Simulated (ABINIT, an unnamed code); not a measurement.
# LuAs (Fm-3m): phonons by linear response, part 4 of 4

How does LuAs (Fm-3m) vibrate, and is this structure a minimum?

ABINIT 10.8.3; DFT PBE, scalar-relativistic, plane waves, PseudoDojo norm-conserving pseudopotentials.

So far, highest frequency (cm⁻¹): step 7 (dispersion) 194.

## (9) The same in the unnamed code

A second program on the same cell, potentials, cutoff and meshes tests the implementation of the phonon response, not its convergence.

This step: DFT PBE, scalar-relativistic, plane waves, PseudoDojo norm-conserving pseudopotentials (unnamed code).

The input, input.yaml:

```yaml
crystal:
  lattice:
    - [0.0, 2.8475777533, 2.8475777533]
    - [2.8475777533, 0.0, 2.8475777533]
    - [2.8475777533, 2.8475777533, 0.0]
  atoms:
    - { symbol: Lu, position: [0.5, 0.5, 0.5] }
    - { symbol: As, position: [0.0, 0.0, 0.0] }
kpoints:
  mp_grid: { grid: [8, 8, 8] }
hamiltonian:
  xc: pbe
  pseudopotentials: { kind: nc, accuracy: standard }
scf:
  occupations: { method: gaussian, width: 0.27211 }
output:
  eigenvalues: true
basis:
  ecutwfc: 1251.724
phonons:
  method: dfpt
  qmesh: [2, 2, 2]
  temperatures: { t_max: 1000, t_step: 50 }
  qpath:
    path:
      - [[0.0, 0.0, 0.0], [0.5, 0.0, 0.5], [0.625, 0.25, 0.625]]
      - [[0.375, 0.375, 0.75], [0.0, 0.0, 0.0], [0.5, 0.5, 0.5], [0.5, 0.25, 0.75], [0.5, 0.0, 0.5]]
    npoints: 10
  electrical_resistivity: { temperatures: [77, 300], mesh: [16, 16, 16] }
```

Launch:

```
> dft run input.yaml --threads 16 --pin off --max-ram 32768MiB --backend cpu --events-out ev --progress --plain --runs-dir out
```

Numbers of over 12 decimals in the logs are rounded to 6 here.

Output:

```text
Warning: basis.ecutwfc = 1251.724 eV is below the records' recommended 1360.569312 eV, and the density's cutoff is lower with it unless basis.ecutrho_ratio is high enough to keep the records' density cutoff: compare with a run at a higher cutoff
Engine: dft, aarch64-unknown-linux-gnu
Pseudopotentials: kind: nc
Pseudopotential: Lu, nc, valence charge 25, recommended cutoff 1360.569312 eV (normal), Lu.nc.paw (PseudoDojo's, or run here from an input of PseudoDojo's; its table is named by hamiltonian.pseudopotentials.accuracy)
Pseudopotential: As, nc, valence charge 15, recommended cutoff 1142.878222 eV (normal), As.nc.paw (PseudoDojo's, or run here from an input of PseudoDojo's; its table is named by hamiltonian.pseudopotentials.accuracy)
Functional definition: PBE
  parameter kappa = 0.804
  parameter beta = 0.066725
  exchange = pbe_x(kappa = kappa, mu = beta*pi^2/3)
  correlation = pbe_c(beta = beta)
Crystal: 2 atoms, lattice volume = 46.180 Å³
Basis set: ecut = 1251.724 eV, 4645 PW (Γ), exchange–correlation on 96×96×96 points (8 copies of the dense FFT grid, shifted against one another)
Bands: 24, of which v1, the nominal top of the filled ones, is band 20 counted from 1 (19 counted from 0)
Symmetry: 48 space group operations
k-points: 29 of 512
Non-local potential: Lu, projectors of the file, l = 0: 2, l = 1: 2, l = 2: 2, l = 3: 2
Non-local potential: As, projectors of the file, l = 0: 2, l = 1: 2, l = 2: 2
Initial density: superposition of atomic densities (chi_scale 0.1, normalization cell, long waves kept (reshape's long-wave potential 0.00 eV rms))
Initial wavefunctions: pseudopotential atomic-orbital guess
Functional: x = pbe(κ = 0.804, μ = 0.219515), c = pbe(β = 0.066725)
SCF iter   1: F=—  HF=-9597.226864 eV  |F-HF|=—  |Δ(HF+E_count)|=         —  Δρ=7.10e-2  dr2=2.30e0  ethr=3.10e-3  ⟨swp⟩=4.2  Hψ=2564  notcnv=0
preconditioner: auto → Kerker (q_TF=auto, 2.664 Å⁻¹)  [metal: Δε(μ)=0.081 eV  Ē_g=19.294 eV  σ=0.272 eV  W_gap=0.17  n_scr=14 (ndim 8)  ℏωp=33.7 eV  f_vac=0.000  D(μ)=0.40/eV (n_scr^D=0)]
SCF iter   2: F=—  HF=-9596.538848 eV  |F-HF|=—  |Δ(HF+E_count)|=   6.88e-1  Δρ=3.29e-2  dr2=5.18e-1  ethr=3.10e-3  ⟨swp⟩=4.0  Hψ=1646  notcnv=0
SCF iter   3: F=—  HF=-9596.360664 eV  |F-HF|=—  |Δ(HF+E_count)|=   1.78e-1  Δρ=7.02e-3  dr2=1.30e-2  ethr=1.29e-3  ⟨swp⟩=2.5  Hψ=1593  notcnv=0
SCF iter   4: F=—  HF=-9596.362271 eV  |F-HF|=—  |Δ(HF+E_count)|=   1.61e-3  Δρ=1.87e-3  dr2=2.30e-3  ethr=3.26e-5  ⟨swp⟩=1.8  Hψ=953  notcnv=0
SCF iter   5: F=—  HF=-9596.362437 eV  |F-HF|=—  |Δ(HF+E_count)|=   1.66e-4  Δρ=5.28e-4  dr2=6.93e-5  ethr=5.75e-6  ⟨swp⟩=2.0  Hψ=1032  notcnv=0
SCF iter   6: F=—  HF=-9596.362448 eV  |F-HF|=—  |Δ(HF+E_count)|=   1.05e-5  Δρ=1.98e-4  dr2=1.33e-5  ethr=1.73e-7  ⟨swp⟩=2.1  Hψ=1275  notcnv=0
SCF iter   7: F=—  HF=-9596.362456 eV  |F-HF|=—  |Δ(HF+E_count)|=   8.54e-6  Δρ=5.50e-5  dr2=8.69e-7  ethr=3.32e-8  ⟨swp⟩=2.0  Hψ=1209  notcnv=0
SCF iter   8: F=—  HF=-9596.362223 eV  |F-HF|=—  |Δ(HF+E_count)|=   2.33e-4  Δρ=5.81e-6  dr2=1.06e-8  ethr=2.17e-9  ⟨swp⟩=2.5  Hψ=1190  notcnv=0
SCF iter   9: F=—  HF=-9596.362223 eV  |F-HF|=—  |Δ(HF+E_count)|=   1.16e-9  Δρ=1.25e-6  dr2=3.19e-10  ethr=2.66e-11  ⟨swp⟩=2.1  Hψ=1078  notcnv=0
SCF iter  10: F=-9596.362223 eV  HF=-9596.362223 eV  |F-HF|=0.00e0  |Δ(HF+E_count)|=  5.64e-11  Δρ=1.11e-7  dr2=2.66e-12  ethr=1.00e-12  ⟨swp⟩=6.1  Hψ=4604  notcnv=0
SCF 1 converged in 10 iterations: F = -9596.362223 eV  dr2 = 2.66e-12
Initial density: read from a saved state, or passed on in memory by an earlier SCF of this step, an earlier step, the calling program or the single point that the run made first
[...]
eigensolver tolerance schedule: the retry pair's looser diagonalisation over-reported the residual by 154268.83 of it (diagonalisation noise at an unbounded share of the residual, at the tolerance the schedule requests for it); recorded, not acted on — ethr = c·dr2/N_el stays at c = 1.0e-1
preconditioner: auto → none  [insulator: Δε(μ)=0.443 eV  Ē_g=12.930 eV  σ=0.272 eV  W_gap=0.64  n_scr=14 (ndim 8)  ℏωp=28.9 eV  f_vac=0.000  D(μ)=0.22/eV (n_scr^D=0)  ε∞_Penn≈6.0]
[...]
SCF 2 converged in 5 iterations: F = -9596.362223 eV  dr2 = 8.84e-13
phonons: the bands overlap, so this run is a metal and interpolates without the dipole-dipole term. If the crystal is really an insulator or semiconductor, its LO-TO splitting is missing
NSCF: frozen V_eff on 29 k-points
NSCF: frozen V_eff on 59 k-points
DFPT response loops at q = (0, 0, 0) (fractional): preconditioner auto → Kerker (q_TF=auto, 2.664 Å⁻¹) (partly filled bands, converged f_vac=0.000); β = 1.00, the filter's whole step (`scf.mixing.beta` (0.50) is not read by the response loops under this deck's `scf.mixing.preconditioner`; to damp them name `kerker` or `kerker_dos`, under which they read `scf.mixing.beta`, and type it under 1.00, their step now; both keys bind the ground state too); Broyden in place of MSR1
NSCF: frozen V_eff on 300 k-points
DFPT response loops at q = (0, 0, -0.5) (fractional): mixed as the last ones told, above
NSCF: frozen V_eff on 190 k-points
DFPT response loops at q = (0, -0.5, -0.5) (fractional): mixed as the last ones told, above
SCF iter   1: F=—  HF=-9597.226864 eV  |F-HF|=—  |Δ(HF+E_count)|=         —  Δρ=7.10e-2  dr2=2.30e0  ethr=3.10e-3  ⟨swp⟩=4.2  Hψ=2564  notcnv=0
SCF iter   2: F=—  HF=-9596.538848 eV  |F-HF|=—  |Δ(HF+E_count)|=   6.88e-1  Δρ=3.29e-2  dr2=5.18e-1  ethr=3.10e-3  ⟨swp⟩=4.0  Hψ=1646  notcnv=0
SCF iter   3: F=—  HF=-9596.360664 eV  |F-HF|=—  |Δ(HF+E_count)|=   1.78e-1  Δρ=7.02e-3  dr2=1.30e-2  ethr=1.29e-3  ⟨swp⟩=2.5  Hψ=1593  notcnv=0
SCF iter   4: F=—  HF=-9596.362271 eV  |F-HF|=—  |Δ(HF+E_count)|=   1.61e-3  Δρ=1.87e-3  dr2=2.30e-3  ethr=3.26e-5  ⟨swp⟩=1.8  Hψ=953  notcnv=0
SCF iter   5: F=—  HF=-9596.362437 eV  |F-HF|=—  |Δ(HF+E_count)|=   1.66e-4  Δρ=5.28e-4  dr2=6.93e-5  ethr=5.75e-6  ⟨swp⟩=2.0  Hψ=1032  notcnv=0
SCF iter   6: F=—  HF=-9596.362448 eV  |F-HF|=—  |Δ(HF+E_count)|=   1.05e-5  Δρ=1.98e-4  dr2=1.33e-5  ethr=1.73e-7  ⟨swp⟩=2.1  Hψ=1275  notcnv=0
SCF iter   7: F=—  HF=-9596.362456 eV  |F-HF|=—  |Δ(HF+E_count)|=   8.54e-6  Δρ=5.50e-5  dr2=8.69e-7  ethr=3.32e-8  ⟨swp⟩=2.0  Hψ=1209  notcnv=0
SCF iter   8: F=—  HF=-9596.362223 eV  |F-HF|=—  |Δ(HF+E_count)|=   2.33e-4  Δρ=5.81e-6  dr2=1.06e-8  ethr=2.17e-9  ⟨swp⟩=2.5  Hψ=1190  notcnv=0
SCF iter   9: F=—  HF=-9596.362223 eV  |F-HF|=—  |Δ(HF+E_count)|=   1.16e-9  Δρ=1.25e-6  dr2=3.19e-10  ethr=2.66e-11  ⟨swp⟩=2.1  Hψ=1078  notcnv=0
SCF iter  10: F=-9596.362223 eV  HF=-9596.362223 eV  |F-HF|=1.82e-12  |Δ(HF+E_count)|=  5.64e-11  Δρ=1.11e-7  dr2=2.67e-12  ethr=1.00e-12  ⟨swp⟩=2.5  Hψ=2734  notcnv=0
SCF 3 converged in 10 iterations: F = -9596.362223 eV  dr2 = 2.67e-12
NSCF: frozen V_eff on 29 k-points
NSCF: frozen V_eff on 29 k-points
[...]
SCF converged after 10 iterations
Free energy (F): -9596.362223 eV
Harris-Foulkes:  -9596.362223 eV  (|F-HF|=0.00e0)
Internal energy: -9596.354155 eV  (E = F + TS)
E sigma→0 (E₀):  -9596.358189 eV
Entropy (-TS):   -0.008068 eV (-4.034 meV/atom)
Fermi energy:    14.071274 eV
--- Per-component energies (eV) ---
  E_band       = -157.919012
  E_kinetic    = 6257.559571
  E_local      = -8409.559849  (includes V_loc(G=0)·N_el)
  E_nonlocal   = -2894.230769
  E_hartree    = 3068.239502
  E_xc         = -1658.371219
  E_vxc        = -1248.166929  (∫ρ·V_xc dr)
  E_ewald      = -5959.991391
  E_smearing   = -0.008068  (= −TS)
  E_closure    = -0.000000  (closes the sum)
  Σ components = -9596.362223   (vs F -9596.362223, Δ=0.00e0)
--- Band table (eV; the first three rows and the last of 29) ---
  k-point 0: bands = [... 16 lower, 9.3367, 14.6972, 14.6972, 14.6972, 15.6195, 15.6195, 15.6195, 16.4989]
  k-point 1: bands = [... 16 lower, 9.3369, 13.1723, 13.8618, 13.8618, 15.9552, 15.9552, 15.9713, 17.5406]
  k-point 2: bands = [... 16 lower, 9.3374, 11.2661, 12.8714, 12.8714, 16.2357, 16.6535, 16.6535, 19.3665]
  k-point 28: bands = [... 16 lower, 9.3508, 11.3226, 11.3226, 11.3901, 17.1177, 17.1177, 17.3956, 19.1398]
--- Phonons (Γ-DFPT): 2 representative perturbations + reference (Σ response iterations 9) ---
  ASR residual: 3.932e-5 → 0.000e0 eV/Å²; symmetrization residual: 2.673e-6 eV/Å²
  ASR residual per site (eV/Å²): 2.85e-5 3.93e-5
  Γ frequencies (cm⁻¹): 0.00 0.00 0.00 164.91 164.91 164.91
--- Phonons (arbitrary-q DFPT): 3 irreducible q on the 2×2×2 mesh ---
  q = [0.0000, 0.0000, 0.0000] (star 1, of the zone-centre solve; hermiticity 1.02e-6, symmetrization 5.45e-14): -0.00 -0.00 0.00 164.91 164.91 164.91
  q = [0.0000, 0.0000, -0.5000] (star 4, 2 solved perturbations on 150 of 512 k-point pairs; hermiticity 2.05e-10, symmetrization 1.03e-10): 90.17 90.17 144.37 160.74 160.74 194.34
  q = [0.0000, -0.5000, -0.5000] (star 3, 4 solved perturbations in 308 linear systems a pass and spin channel, the states on 95 of 512 k-point pairs; hermiticity 3.57e-7, symmetrization 5.60e-10): 69.86 69.86 85.41 166.07 166.07 189.08
  sum rule: each row above includes the acoustic sum rule's correction from the zone centre's row sums; it moved no ω² by more than (0.38 cm⁻¹)²
  mesh force constants: q→R imaginary residual 3.28e-17; ASR residual 3.932e-5 → 0.000e0 eV/Å²; symmetrization residual 3.553e-15 eV/Å²
  interpolated dispersion: 62 rows × 6 modes
  density of states and harmonic sums: on the 20×20×20 q-mesh, interpolated from the force constants of a 2×2×2 supercell (no non-analytic term)
  largest difference from the sums on the solved wave vectors: F 7.90e-2 eV, S 1.11e-4 and C_V 3.23e-5 eV/K
  zero-point energy: 0.048486 eV/cell   skipped modes (ω ≤ 0): 3   left out of the sums: 6.25e-5 of the cell's modes: C_V's classical limit lies that fraction below 3 k_B per atom; for a crystal, a wire or a layer, F and S can be off by more, and a phonons.interpolated_qmesh denser along its periods is the remedy for the sampling
--- Electrical resistivity: potentials and phonons of a 2×2×2 supercell ---
  scattering by harmonic phonons alone, with no dipole-dipole term; scattering by other electrons, impurities, surfaces and spin disorder is left out, and so is spin–orbit coupling
  the resistivity is that of a variational response, whose dependence on the energy is improved iteratively
  at the Fermi level of each mesh (of a tensor a third of its trace):
           mesh   spin    states/(eV spin)  plasma energy (eV)         λ      λ_tr    ħω_log (meV)
       16×16×16                     0.1101              2.5463    0.1123    0.1192          17.101
          8×8×8                     0.1029              2.1847    0.1002    0.1036          17.872
          4×4×4                     0.0833              1.6409    0.0818    0.0839          17.359
  resistivity on the deck's mesh, µΩ·cm:
     T (K)       trace/3  mesh converged            xx            yy            zz    lowest order   relaxation time
     77.00      2.6492e0              no      2.6492e0      2.6492e0      2.6492e0        3.0883e0          2.5639e0
    300.00      2.0901e1              no      2.0901e1      2.0901e1      2.0901e1        2.1084e1          1.9858e1
  mean free path at 77 K (of a tensor a third of its trace): 250 nm by what each carries, 213 by the Fermi surface alone
  mean free path at 300 K (of a tensor a third of its trace): 28.9 nm by what each carries, 27.0 by the Fermi surface alone
  the resistivity times a path that all electrons share, by the Fermi surface of the deck's mesh alone (a third of the trace): 5.634e-15 Ω·m²
  not converged in the mesh (λ; λ_tr; the resistivity at 77 K by 14.40 %; the resistivity at 300 K by 17.85 %): between neighbouring meshes, the two finest first, λ moves by 10.76 % and 18.35 %, λ_tr by 13.06 % and 19.08 % and the resistivity by up to 17.85 % and 59.70 %; an estimate, no bound, puts it up to 6.3e-7 % above the Boltzmann equation's exact value after up to 3 iterations (at most 30 are made, fewer where the estimate is under 1.0e-6 % of each spin channel's own resistivity)
  vibrations of 8 cells: unjudged by the run; compare a larger repeat
  the changes of the potential over all sites missed a rigid shift's by 0.00 % (the site terms' by 0.00 %)
  at the force constants' own smearing the fine mesh and the k-points of their solves give squared frequencies that differ by 1.6 % of the larger at the most, at (0, 0, 0)
```

Wall time 90 s (16 threads of Arm Neoverse V1, shared host); peak memory 2.6 GiB; 22 min of CPU time.

This step gave:

| Item | Value |
| --- | --- |
| sum-rule residual before enforcement | 3.93e-5 eV/Å² |
| mean frequency | 130.4 cm⁻¹ |
| Debye temperature (second moment) | 256 K |
| logarithmic mean frequency | 121.7 cm⁻¹ |
| lowest mode on the q mesh (acoustic ones at the zone centre apart) | 69.86 cm⁻¹ |
| zero-point energy per atom | 24.24 meV |
| vibrational entropy at 300 K | 38.83 J/(mol atoms K) |

## (10) The two compared: ABINIT PseudoDojo and the unnamed code, PseudoDojo

Numbers from this step:

* root-mean-square difference: 0.05 cm⁻¹
* largest difference: 0.09 cm⁻¹
* root-mean-square difference on the path: 0 cm⁻¹
* largest difference on the path: 0.1 cm⁻¹

The interpolated bands of the two lie on top of each other.

At the solved wavevectors the largest difference (acoustic modes at Γ apart) is 0.05 % of the highest mode.

## (11) What came out

| Property | Result |
| --- | --- |
| space group after relaxation | Fm-3m |
| volume per atom | 23.1 Å³ |
| highest optical zone-centre mode (no LO-TO term) | 164.9 cm⁻¹ |
| q mesh | 2×2×2 |
| lowest mode on the q mesh (acoustic ones at the zone centre apart) | 70.0 cm⁻¹ |
| zero-point energy per atom | 24.3 meV |
| heat capacity at 300 K | 24.1 J/(mol atoms K) |
| vibrational entropy at 300 K | 38.8 J/(mol atoms K) |
| imaginary modes on the q mesh | none |
| largest difference from the unnamed code, PseudoDojo | 0.09 cm⁻¹ |

In words: LuAs (Fm-3m) is dynamically stable on the 2×2×2 mesh; its spectrum reaches 194 cm⁻¹. At the PBE level the optical modes of LuAs (Fm-3m) at the zone centre lie at 165 cm⁻¹. The base run prints -0.49 GPa, mostly the error of a finite basis; the relaxation, with a smoothed and higher cutoff, had brought the cell to rest. ABINIT PseudoDojo and the unnamed code, PseudoDojo agree to 0.09 cm⁻¹ (0.05 % of the highest mode compared) on all solved modes but the acoustic ones at Γ, without the LO-TO term. These are harmonic frequencies at zero temperature: anharmonic shifts and linewidths and thermal expansion are left out. Spin-orbit coupling is left out, which can matter for the heavy elements here. In a metal the frequencies hang on the k mesh and the smearing, most of all near Kohn anomalies. The unnamed code warns that the cutoff lies 8 % under the one recommended for these files; agreement at one cutoff is not convergence. Electron-phonon sums were run after this but are left out, since no second program bore their λ out within 30 %; a λ that a log prints is not taken as a result. The q mesh stands for a supercell only 8.1 Å across, so branches between the solved wavevectors are rough. The structure comes from a database and need not be the phase that is stable at ambient conditions.

[Host names and launcher messages were left out of these logs when they were recorded.]

[Logs are printed without paths, hosts, clocks, repeated set-up lines and the standing remarks that a program may print on its own settings, such as how far it seeks lower states.]

[Hosts, paths, dates, database ids (printed as entryN), source tags and the programs' standing remarks are cut or masked in the printed files.]
